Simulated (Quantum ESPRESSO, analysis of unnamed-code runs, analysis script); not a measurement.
Entries from a set of simulations; values are calculated unless marked as measured.

### Where Y_Al puts its levels in AlP (F-43m) (Quantum ESPRESSO)

The cell holds 54 atoms: 26 Al, 27 P and 1 Y. Cell: a = 11.598 Å, b = 11.598 Å, c = 11.598 Å, α = 60.0°, β = 60.0°, γ = 60.0°. It derives from AlP (space group F-43m). Nearest the centre at fractional (0.333, 0.667, 0.667): Y35 at 0.55 Å, P36 at 2.22 Å, P34 at 2.49 Å, P30 at 2.80 Å, P18 at 2.94 Å, Al53 at 3.75 Å, Al23 at 3.79 Å, Al31 at 3.83 Å. The cell carries charge +1.

| Property | Result |
| --- | --- |
| method | Quantum ESPRESSO plane-wave DFT, PBEsol, GBRV 1.5 PBEsol potentials; relaxation of all atoms of a defect supercell at fixed charge in a uniform background (and 4 further levels or steps) |
| program | Quantum ESPRESSO 7.5 and analysis script |
| settings of one run | k points one point (1/4, 1/4, 1/4), cutoff 544.228 eV, 116 bands, valence P: 5.0, Al: 3.0, Y: 11.0 e, potential kinds P: us, Al: us, Y: us, pp set GBRV 1.5 PBEsol, ecut scale 0.9, cell from relaxed with Quantum ESPRESSO at this level in an earlier run |
| cost | 6 runs, 43 min in all on 4 MPI ranks of Arm Neoverse V2, shared host (the runs of this entry) |
| notes | The cell carries charge +1 in a uniform background. The program’s warnings: negative rho and the system is metallic, specify occupations. Of the steps between neighbouring charges, (+1/0) (-0.21 eV) and (0/−1) (1.87 eV) lie outside the gap. Where such a step puts a carrier into a host band, it costs more at these k-points than at the band edge (no band-filling term is applied), and its value means little; where the carrier stays bound, the too small gap or a large relaxation puts the step outside. Keep in mind: PBEsol makes the gap too small and tends to spread out bound carriers; force components of up to 0.20 eV/Å remain in a run at the final settings. |
| gap of the host | 1.45 eV |
| formation energy at charge 0, Fermi level at the valence top, the exchanged atoms from their elements | 0.16 eV |

With Quantum ESPRESSO, Y_Al has no stable level inside the gap between charges −1 and +1 (the lowest state changes at (+1/0) -0.21 and (0/−1) 1.87 eV), in a gap of 1.45 eV. The largest correction, 0.328 eV at charge +1, is 0.186 eV from the point charge and 0.142 eV from the shift.

[Hosts, paths, dates, database ids (printed as entryN), source tags and the programs' standing remarks are cut or masked in the printed files.]
